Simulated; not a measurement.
**SnS2 (Berndtite-2T, P-3m1): phonons and vibrational spectra**

How does SnS2 (Berndtite-2T, P-3m1) vibrate, and is this structure a minimum?

Method: DFT PBEsol, scalar-relativistic, plane waves, PAW.

**Measured values to reproduce.**

For SnS2, trigonal CdI2-type (bulk crystal, 300 K), “Chemical bonding origin of the unexpected isotropic physical properties in thermoelectric Mg3Sb2 and related materials” (2018, pmc:6226478) quotes earlier work: lattice constant a 3.6456 ± 0.0004 Å [literature value quoted from an earlier work]; lattice constant c 5.8934 ± 0.0011 Å [literature value quoted from an earlier work].

“Low-Frequency Raman Spectroscopy of Few-Layer 2H-SnS2” (2018, arxiv:1807.02214) quotes from earlier work for SnS2, 2H-SnS2 (trigonal, CdI2 type) (bulk 2H-SnS2 from literature): Raman mode (Eg, bulk) 205.5 cm⁻¹ [literature value quoted in the introduction]; Raman mode (A1g, bulk) 315 cm⁻¹ [literature value quoted in the introduction].

The database entry behind the starting cell differs from later determinations by our own check (c about 0.5 % short), so it need not match the best structure at ambient conditions.

## (1) Set-up

The structure is trigonal, space group P-3m1 (No. 164). Conventional cell: a = 3.639 Å, b = 3.639 Å, c = 5.868 Å, α = 90.00°, β = 90.00°, γ = 120.00°. Sn has 6 S at 2.56 Å nearest. Nearest to S lie 3 Sn at 2.56 Å. Farther neighbours and most contacts between anions are not listed.

## (2) Relaxation

Harmonic phonons are second derivatives at a point where the forces vanish, and they are wanted at zero stress, so atoms and cell are relaxed first.

input.yaml

```yaml
crystal:
  lattice:
    - [3.639, 0.0, 0.0]
    - [-1.8195, 3.1514664444, 0.0]
    - [0.0, 0.0, 5.868]
  atoms:
    - { symbol: Sn, position: [0.0, 0.0, 0.0] }
    - { symbol: S, position: [0.3333333333, 0.6666666667, 0.25] }
    - { symbol: S, position: [0.6666666667, 0.3333333333, 0.75] }
kpoints:
  mp_grid: { grid: [9, 9, 4] }
hamiltonian:
  xc: pbesol
scf:
  occupations: { method: gaussian, width: 0.02 }
output:
  forces: true
  stress: true
  eigenvalues: true
relax:
  adjacent_minimum: "off"
  f_tol: 0.005
  max_steps: 80
  cell: { stress_tol: 0.05 }
```

The run is started by

```console
> dft run input.yaml --threads 4 --pin off --max-ram 14336MiB --backend cpu --events-out ev --progress --plain --runs-dir out
```

Numbers of over 12 decimals in the logs are rounded to 6 here.

Log:

```text
Engine: dft, aarch64-unknown-linux-gnu
Pseudopotentials: kind: paw
Pseudopotential: Sn, paw, valence charge 14, recommended cutoff 420 eV (normal), Sn.paw
Pseudopotential: S, paw, valence charge 6, recommended cutoff 420 eV (normal), S.paw
Functional definition: PBEsol
  exchange = pbesol_x
  correlation = pbesol_c
Crystal: 3 atoms, lattice volume = 67.295 Å³
Basis set: ecut = 420 eV, 1315 PW (Γ), exchange–correlation on 50×50×80 points (8 copies of the dense FFT grid, shifted against one another)
Bands: 17, of which v1, the nominal top of the filled ones, is band 13 counted from 1 (12 counted from 0)
Symmetry: 12 space group operations
Space group: P-3m1 (ITA 164), of the structure as read, at distance tolerance 4.1e-5 Å
k-points: 43 of 324
Non-local potential: Sn, projectors of the file, l = 0: 2, l = 1: 2, l = 2: 2, l = 3: 2
Non-local potential: S, projectors of the file, l = 0: 2, l = 1: 2, l = 2: 2
PAW form: soft (Blöchl's): semilocal exchange-correlation on the pseudo side does not see the compensation charge
PAW frozen core: Sn, regenerated for the run's functional, and the local potential with it (the file was generated under x = pbe(κ = 0.804, μ = 0.219515), c = pbe(β = 0.066725))
PAW frozen core: S, regenerated for the run's functional, and the local potential with it (the file was generated under x = pbe(κ = 0.804, μ = 0.219515), c = pbe(β = 0.066725))
PAW one-centre angular grid: Sn, 590 points (default); XC on 64 Gauss nodes
PAW one-centre angular grid: S, 110 points (default); XC on 64 Gauss nodes
Initial density: superposition of atomic densities (neutral atoms: chi_scale 0, normalization atom), corrected by the library's trained network
Initial wavefunctions: pseudopotential atomic-orbital guess
Functional: x = pbesol(κ = 0.804, μ = 0.123457), c = pbesol(β = 0.046)
SCF iter   1: F=—  HF=-7720.835586 eV  |F-HF|=—  |Δ(HF+E_count)|=         —  Δρ=4.88e-3  dr2=2.66e-2  ethr=1.77e-3  ⟨swp⟩=6.5  Hψ=4385  notcnv=0
preconditioner: auto → Resta (q_TF=auto, 2.328 Å⁻¹)  ε∞=3.1  [insulator: Δε(μ)=1.299 eV  Ē_g=16.026 eV  σ=0.020 eV  W_gap=1.00  n_scr=22 (ndim 8)  ℏωp=23.1 eV  f_vac=0.022  D(μ)=0.00/eV (n_scr^D=0)  ε∞_Penn≈3.1]
SCF iter   2: F=—  HF=-7720.827344 eV  |F-HF|=—  |Δ(HF+E_count)|=   8.24e-3  Δρ=1.82e-3  dr2=2.56e-3  ethr=1.02e-4  ⟨swp⟩=2.6  Hψ=1367  notcnv=0
SCF iter   3: F=—  HF=-7720.826797 eV  |F-HF|=—  |Δ(HF+E_count)|=   5.46e-4  Δρ=4.89e-4  dr2=1.36e-4  ethr=9.84e-6  ⟨swp⟩=2.0  Hψ=1462  notcnv=0
SCF iter   4: F=—  HF=-7720.826826 eV  |F-HF|=—  |Δ(HF+E_count)|=   2.81e-5  Δρ=1.86e-4  dr2=2.24e-5  ethr=5.22e-7  ⟨swp⟩=2.0  Hψ=1252  notcnv=0
SCF iter   5: F=—  HF=-7720.826899 eV  |F-HF|=—  |Δ(HF+E_count)|=   7.30e-5  Δρ=2.68e-5  dr2=5.17e-7  ethr=8.60e-8  ⟨swp⟩=2.3  Hψ=964  notcnv=0
SCF iter   6: F=-7720.826900 eV  HF=-7720.826900 eV  |F-HF|=6.73e-8  |Δ(HF+E_count)|=   9.23e-7  Δρ=6.24e-6  dr2=2.56e-8  ethr=3.85e-10  ⟨swp⟩=6.0  Hψ=3585  notcnv=0
SCF 1 converged in 6 iterations: F = -7720.826900 eV  dr2 = 2.56e-8
  greatest PAW one-centre occupation: 0.994 electrons in one spin orbital (limit 2), on the Sn atom at site 0 (counted from 0), in its partial waves of l = 2
relax step   1: F+E_penalty+E_count = -7720.82689957 eV  Δ(F+E_penalty+E_count) = +0.000e0 eV  max|allowed force component| = 1.006e-1 eV/Å  Δτ_max = 0.0000 Å  P = +1.164 GPa  Ω = 67.295 Å³  (6 SCF iters, dr2 threshold 1.00e-7 eV, accepted)
Crystal: 3 atoms, lattice volume = 69.282 Å³
Basis set: ecut = 420 eV, 1363 PW (Γ), exchange–correlation on 50×50×80 points (8 copies of the dense FFT grid, shifted against one another)
Initial density: handed on by an earlier stage of this run
Initial wavefunctions: those handed on with the density
iter 1 solved again at ethr=8.88e-6 eV; its pass at ethr=3.10e-3 eV (dr2=2.31e-3 eV) is discarded
SCF iter   1: F=—  HF=-7720.831026 eV  |F-HF|=—  |Δ(HF+E_count)|=         —  Δρ=1.52e-3  dr2=2.27e-3  ethr=8.88e-6  ⟨swp⟩=2.8  Hψ=5077  notcnv=0
preconditioner: auto → Resta (q_TF=auto, 2.317 Å⁻¹)  ε∞=3.0  [insulator: Δε(μ)=1.363 eV  Ē_g=15.942 eV  σ=0.020 eV  W_gap=1.00  n_scr=22 (ndim 8)  ℏωp=22.7 eV  f_vac=0.026  D(μ)=0.00/eV (n_scr^D=0)  ε∞_Penn≈3.0]
SCF iter   2: F=—  HF=-7720.830423 eV  |F-HF|=—  |Δ(HF+E_count)|=   6.03e-4  Δρ=7.05e-4  dr2=4.07e-4  ethr=8.72e-6  ⟨swp⟩=2.1  Hψ=890  notcnv=0
SCF iter   3: F=—  HF=-7720.830356 eV  |F-HF|=—  |Δ(HF+E_count)|=   6.67e-5  Δρ=1.50e-4  dr2=1.73e-5  ethr=1.57e-6  ⟨swp⟩=2.2  Hψ=1080  notcnv=0
SCF iter   4: F=—  HF=-7720.830409 eV  |F-HF|=—  |Δ(HF+E_count)|=   5.23e-5  Δρ=4.55e-5  dr2=2.30e-6  ethr=6.65e-8  ⟨swp⟩=2.3  Hψ=1048  notcnv=0
SCF iter   5: F=-7720.830411 eV  HF=-7720.830411 eV  |F-HF|=1.85e-7  |Δ(HF+E_count)|=   2.12e-6  Δρ=1.21e-5  dr2=1.63e-7  ethr=1.15e-9  ⟨swp⟩=3.7  Hψ=3165  notcnv=0
SCF 2 converged in 5 iterations: F = -7720.830411 eV  dr2 = 1.63e-7
relax step   2: F+E_penalty+E_count = -7720.83041102 eV  Δ(F+E_penalty+E_count) = -3.511e-3 eV  max|allowed force component| = 1.752e-2 eV/Å  Δτ_max = 0.0181 Å  P = -0.349 GPa  Ω = 69.282 Å³  energy of the carried Pulay correction = -5.515e-4 eV  (5 SCF iters, dr2 threshold 3.00e-7 eV, accepted)
Crystal: 3 atoms, lattice volume = 69.134 Å³
iter 1 solved again at ethr=5.84e-7 eV; its pass at ethr=3.10e-3 eV (dr2=1.52e-4 eV) is discarded
SCF iter   1: F=—  HF=-7720.831511 eV  |F-HF|=—  |Δ(HF+E_count)|=         —  Δρ=3.95e-4  dr2=1.56e-4  ethr=5.84e-7  ⟨swp⟩=3.0  Hψ=4888  notcnv=0
preconditioner: auto → Resta (q_TF=auto, 2.318 Å⁻¹)  ε∞=3.0  [insulator: Δε(μ)=1.390 eV  Ē_g=15.968 eV  σ=0.020 eV  W_gap=1.00  n_scr=22 (ndim 8)  ℏωp=22.8 eV  f_vac=0.025  D(μ)=0.00/eV (n_scr^D=0)  ε∞_Penn≈3.0]
SCF iter   2: F=—  HF=-7720.831519 eV  |F-HF|=—  |Δ(HF+E_count)|=   8.39e-6  Δρ=2.07e-4  dr2=3.27e-5  ethr=5.84e-7  ⟨swp⟩=2.0  Hψ=876  notcnv=0
SCF iter   3: F=—  HF=-7720.831511 eV  |F-HF|=—  |Δ(HF+E_count)|=   8.02e-6  Δρ=4.28e-5  dr2=1.94e-6  ethr=1.26e-7  ⟨swp⟩=2.2  Hψ=1027  notcnv=0
SCF iter   4: F=-7720.831511 eV  HF=-7720.831511 eV  |F-HF|=2.48e-8  |Δ(HF+E_count)|=   1.64e-7  Δρ=1.26e-5  dr2=9.82e-8  ethr=1.15e-9  ⟨swp⟩=6.6  Hψ=3554  notcnv=0
SCF 3 converged in 4 iterations: F = -7720.831511 eV  dr2 = 9.82e-8
relax step   3: F+E_penalty+E_count = -7720.83151118 eV  Δ(F+E_penalty+E_count) = -1.100e-3 eV  max|allowed force component| = 3.698e-2 eV/Å  Δτ_max = 0.0004 Å  P = -0.120 GPa  Ω = 69.134 Å³  energy of the carried Pulay correction = -5.110e-4 eV  (4 SCF iters, dr2 threshold 3.00e-7 eV, accepted)
[...]
relax step   4: F+E_penalty+E_count = -7720.83193925 eV  Δ(F+E_penalty+E_count) = -4.281e-4 eV  max|allowed force component| = 1.465e-4 eV/Å  Δτ_max = 0.0115 Å  P = +0.078 GPa  Ω = 69.462 Å³  energy of the carried Pulay correction = -6.006e-4 eV  (5 SCF iters, dr2 threshold 8.55e-8 eV, accepted)
[...]
relax step   5: F+E_penalty+E_count = -7720.83197725 eV  Δ(F+E_penalty+E_count) = -3.799e-5 eV  max|allowed force component| = 3.939e-3 eV/Å  Δτ_max = 0.0078 Å  P = +0.050 GPa  Ω = 69.835 Å³  energy of the carried Pulay correction = -7.019e-4 eV  (5 SCF iters, dr2 threshold 2.36e-8 eV, accepted)
[...]
relax step   6: F+E_penalty+E_count = -7720.83195306 eV  Δ(F+E_penalty+E_count) = +2.419e-5 eV  max|allowed force component| = 6.076e-4 eV/Å  Δτ_max = 0.0023 Å  P = +0.006 GPa  Ω = 69.979 Å³  energy of the carried Pulay correction = -7.411e-4 eV  (5 SCF iters, dr2 threshold 6.60e-9 eV, accepted)
Basis set: ecut = 420 eV, 1341 PW (Γ), exchange–correlation on 50×50×90 points (8 copies of the dense FFT grid, shifted against one another)
Initial wavefunctions: pseudopotential atomic-orbital guess (no wavefunctions were taken with the density)
iter 1 solved again at ethr=3.25e-7 eV; its pass at ethr=3.10e-3 eV (dr2=8.44e-5 eV) is discarded
SCF iter   1: F=—  HF=-7720.832747 eV  |F-HF|=—  |Δ(HF+E_count)|=         —  Δρ=4.21e-5  dr2=1.73e-7  ethr=3.25e-7  ⟨swp⟩=3.3  Hψ=6410  notcnv=0
preconditioner: auto → Resta (q_TF=auto, 2.313 Å⁻¹)  ε∞=3.0  [insulator: Δε(μ)=1.464 eV  Ē_g=15.975 eV  σ=0.020 eV  W_gap=1.00  n_scr=22 (ndim 8)  ℏωp=22.6 eV  f_vac=0.029  D(μ)=0.00/eV (n_scr^D=0)  ε∞_Penn≈3.0]
SCF iter   2: F=—  HF=-7720.832766 eV  |F-HF|=—  |Δ(HF+E_count)|=   1.89e-5  Δρ=2.11e-5  dr2=4.55e-8  ethr=6.64e-10  ⟨swp⟩=2.1  Hψ=1266  notcnv=0
SCF iter   3: F=—  HF=-7720.832766 eV  |F-HF|=—  |Δ(HF+E_count)|=   1.79e-7  Δρ=4.69e-6  dr2=3.28e-9  ethr=1.75e-10  ⟨swp⟩=2.8  Hψ=1270  notcnv=0
SCF iter   4: F=—  HF=-7720.832766 eV  |F-HF|=—  |Δ(HF+E_count)|=   7.61e-9  Δρ=4.38e-7  dr2=1.81e-10  ethr=1.26e-11  ⟨swp⟩=2.7  Hψ=1228  notcnv=0
SCF iter   5: F=-7720.832766 eV  HF=-7720.832766 eV  |F-HF|=1.46e-11  |Δ(HF+E_count)|=  2.18e-11  Δρ=1.35e-7  dr2=1.10e-11  ethr=1.00e-12  ⟨swp⟩=6.7  Hψ=3514  notcnv=0
SCF 7 converged in 5 iterations: F = -7720.832766 eV  dr2 = 1.10e-11
relax step   7: F+E_penalty+E_count = -7720.83276634 eV  Δ(F+E_penalty+E_count) = -8.133e-4 eV  max|allowed force component| = 1.655e-5 eV/Å  Δτ_max = 0.0000 Å  P = +0.008 GPa  Ω = 69.979 Å³  stress off target by 1.52e-2 GPa  SCF on the basis re-selected at this cell (its energy is not comparable with the rows above)  (5 SCF iters)
basis re-selected at this cell: Δ(F+E_penalty+E_count) = -8.133e-4 eV, ΔP = +0.001 GPa vs the last step (what re-selecting the basis moved, of the pressure what is left beyond the Pulay correction that the steps carried, after the strain that the cell walked since its last selection, with what the two solves' SCF thresholds leave and, on support functions, any second-order correction that the steps lacked; it is no measure of the basis error at this ecutwfc). The dense FFT grid was sized anew with the basis: this SCF ran on 25×25×45 points, the steps before it on 25×25×40, so part of this shift can come from that change (see relax.cell in the input reference). [rest of the remark cut]
SCF converged after 5 iterations
Free energy (F): -7720.832766 eV
Harris-Foulkes:  -7720.832766 eV  (|F-HF|=1.46e-11)
Internal energy: -7720.832766 eV  (E = F + TS)
E sigma→0 (E₀):  -7720.832766 eV
Fermi energy:    6.673328 eV
--- Per-component energies (eV) ---
  E_band       = -130.425695
  E_kinetic    = 400.456830
  E_local      = -1679.476494  (includes V_loc(G=0)·N_el)
  E_nonlocal   = 29.116085
  E_hartree    = 881.483305
  E_xc         = -569.338934
  E_vxc        = -269.353199  (∫ρ·V_xc dr)
  E_paw        = -5239.552442  (= ΣΔE_a)
  E_vpaw       = -374.135561  (= ΣTr[D̂ρ^β])
  E_aug_tail   = 0.000003  (compensation charges beyond the density's cutoff)
  E_ewald      = -1543.929858
  E_core_change = 0.408738  (= ΣΔE_core)
  E_smearing   = -0.000000  (= −TS)
  E_closure    = 0.000000  (closes the sum)
  Σ components = -7720.832766   (vs F -7720.832766, Δ=0.00e0)
--- Forces (eV/Å), atoms counted from 1 ---
  atom   1  Sn     0.00000000     0.00000000     0.00000000
  atom   2  S     -0.00000000    -0.00000000     0.00001655
  atom   3  S      0.00000000     0.00000000    -0.00001655
  max |Σ_I F_I| component: 1.85e-17 eV/Å
--- Stress (GPa, compression-positive) ---
        0.004118       0.000000       0.000000
        0.000000       0.004118      -0.000000
        0.000000      -0.000000       0.015190
  P = ⅓ Tr σ = 0.0078 GPa (0.078 kbar)
--- Band table (eV; the first three rows and the last of 43) ---
  k-point 0: bands = [... 9 lower, 5.4112, 5.7264, 5.7264, 5.9005, 7.8955, 9.5840, 11.3659, 11.3659]
  k-point 1: bands = [... 9 lower, 5.3772, 5.3772, 5.7785, 5.7785, 8.5314, 9.6140, 11.2677, 11.2677]
  k-point 2: bands = [... 9 lower, 5.3502, 5.3502, 5.8237, 5.8237, 8.9726, 9.6368, 11.1743, 11.1743]
  k-point 42: bands = [... 9 lower, 2.0232, 2.4994, 5.6051, 5.6051, 8.9544, 11.3430, 11.3430, 13.0868]
--- Relaxed structure (6 steps of the walk, 6 accepted, 1 SCFs on fresh bases) ---
  F+E_penalty+E_count = -7720.83276634 eV   max|allowed force component| = 1.655e-5 eV/Å   (the final SCF, on the basis selected at the relaxed cell)
  cell:  # Å, volume = 69.9790 Å³
    - [3.651081, 0, 9.78493517653562e-18]
    - [-1.825541, 3.161929, -4.892467588267805e-18]
    - [1.5778510474210518e-17, 0, 6.061699]
  atoms:
    - { symbol: Sn, position: [0, 0, 0] }
    - { symbol: S, position: [0.333333, 0.666667, 0.243149] }
    - { symbol: S, position: [0.666667, 0.333333, 0.756851] }
```

Elapsed: 4.7 s, on 4 threads of Arm Neoverse V2, shared host; peak memory 0.39 GiB; 17 s of CPU time.

Relaxation path:

```tsv
step	energy less that of the first step (eV)	largest force component (eV/Å)	pressure (GPa)	volume (Å³)
1	0.0000	0.1006	1.16	67.30
2	-0.0035	0.0175	-0.35	69.28
3	-0.0046	0.0370	-0.12	69.13
4	-0.0050	0.0001	0.08	69.46
5	-0.0051	0.0039	0.05	69.83
6	-0.0051	0.0006	0.01	69.98
7*	-0.0059	0.0000	0.01	69.98
```

Relaxation steps marked * repeat the geometry before them on a plane-wave basis chosen anew for their cell, so energy and pressure can jump there.

The run keeps the 12 symmetry operations that it works with, so distortions that break them were not tested.

```tsv
conventional cell, symmetrised	before	after	change
a (Å)	3.639	3.651	+0.3 %
b (Å)	3.639	3.651	+0.3 %
c (Å)	5.868	6.062	+3.3 %
volume (Å³/atom)	22.43	23.33	+4.0 %
```

The atoms that moved most (Å, as changes of fractional coordinates times the final cell):

```tsv
atom	dx	dy	dz	length
S2	0.000	0.000	-0.042	0.042
S3	0.000	0.000	0.042	0.042
```

The relaxed structure:

```
Sn S
1.0
     3.65108    0.00000    0.00000
    -1.82554    3.16193    0.00000
     0.00000    0.00000    6.06170
Sn S
1 2
Direct
  0.00000 0.00000 0.00000
  0.33333 0.66667 0.24315
  0.66667 0.33333 0.75685
```

This step gave:

* pressure: 0.007809 GPa
* gap on the k-mesh: 1.464 eV
* volume per atom: 23.33 Å³
* direct gap on mesh: 1.800 eV

In this step the volume went from 22.43 to 23.33 Å³/atom.

## (3) Tight relaxation

Phonons need a cell at rest on their own settings, so the relaxation is repeated with tight tolerances on forces and stress, using the mesh and the filling of the phonon run that follows.

input.yaml, the sections that differ from step 2:

```yaml
crystal:
  lattice:
    - [3.6510812358, 0.0, 0.0]
    - [-1.8255406179, 3.1619291015, 0.0]
    - [0.0, 0.0, 6.0616989155]
  atoms:
    - { symbol: Sn, position: [0.0, 0.0, 0.0] }
    - { symbol: S, position: [0.3333333333, 0.6666666667, 0.243149399] }
    - { symbol: S, position: [0.6666666667, 0.3333333333, 0.756850601] }
scf:
  occupations: { method: fixed }
relax:
  adjacent_minimum: "off"
  f_tol: 0.001
  max_steps: 60
  cell: { stress_tol: 0.01 }
# kpoints, hamiltonian, output: as in step 2
```

Log:

```text
[...]
Crystal: 3 atoms, lattice volume = 69.979 Å³
Basis set: ecut = 420 eV, 1341 PW (Γ), exchange–correlation on 50×50×90 points (8 copies of the dense FFT grid, shifted against one another)
Bands: 17, of which v1, the nominal top of the filled ones, is band 13 counted from 1 (12 counted from 0)
Symmetry: 12 space group operations
[...]
k-points: 43 of 324
[...]
--- Relaxed structure (4 steps of the walk, 4 accepted, 1 SCFs on fresh bases) ---
[...]
cell:  # Å, volume = 70.0698 Å³
    - [3.650978, 0, 5.372287547459247e-19]
    - [-1.825489, 3.161839, -2.6861437737296705e-19]
    - [8.919327590082198e-19, 0, 6.069905]
  atoms:
    - { symbol: Sn, position: [0, 0, 0] }
    - { symbol: S, position: [0.333333, 0.666667, 0.242828] }
    - { symbol: S, position: [0.666667, 0.333333, 0.757172] }
[key lines of the parts left out:]
SCF converged after 6 iterations
Free energy (F): -7720.832775 eV
Fermi energy:    5.919530 eV
P = ⅓ Tr σ = 0.0025 GPa (0.025 kbar)
```

Run time: 3.5 s. Hardware: 4 threads; peak memory 0.39 GiB; 13 s of CPU time.

The steps of the relaxation:

```tsv
step	energy less that of the first step (eV)	largest force component (eV/Å)	pressure (GPa)	volume (Å³)
1	0.0000	0.0000	0.01	69.98
2	0.0000	0.0006	0.00	70.01
3	0.0000	0.0012	-0.01	70.08
4	0.0000	0.0005	0.00	70.07
5*	0.0000	0.0005	0.00	70.07
```

Relaxation steps marked * repeat the geometry before them on a plane-wave basis chosen anew for their cell, so energy and pressure can jump there.

Forces are held to the 12 operations that the run works with; a distortion that breaks them can't arise in this run.

```tsv
conventional cell, symmetrised	before	after	change
a (Å)	3.651	3.651	-0.0 %
b (Å)	3.651	3.651	-0.0 %
c (Å)	6.062	6.070	+0.1 %
volume (Å³/atom)	23.33	23.36	+0.1 %
```

Final coordinates:

```xyz
3
Lattice="3.6510 0.0000 0.0000 -1.8255 3.1618 0.0000 0.0000 0.0000 6.0699" Properties=species:S:1:pos:R:3 pbc="T T T"
Sn    0.0000    0.0000    0.0000
S     0.0000    2.1079    1.4739
S     1.8255    1.0539    4.5960
```

This step gave:

```yaml
pressure: 0.002496 GPa
gap_on_the_k_mesh: 1.470 eV
volume_per_atom: 23.36 Å³
```

The largest force component left is 0.52 meV/Å and the pressure is 0.002 GPa, within the tolerances set. The cell now holds 23.36 Å³/atom.

[end of part 1 of 2]

[Logs are printed without paths, hosts, clocks, repeated set-up lines and the standing remarks that a program may print on its own settings, such as how far it seeks lower states.]

[Hosts, paths, dates, database ids (printed as entryN), source tags and the programs' standing remarks are cut or masked in the printed files.]
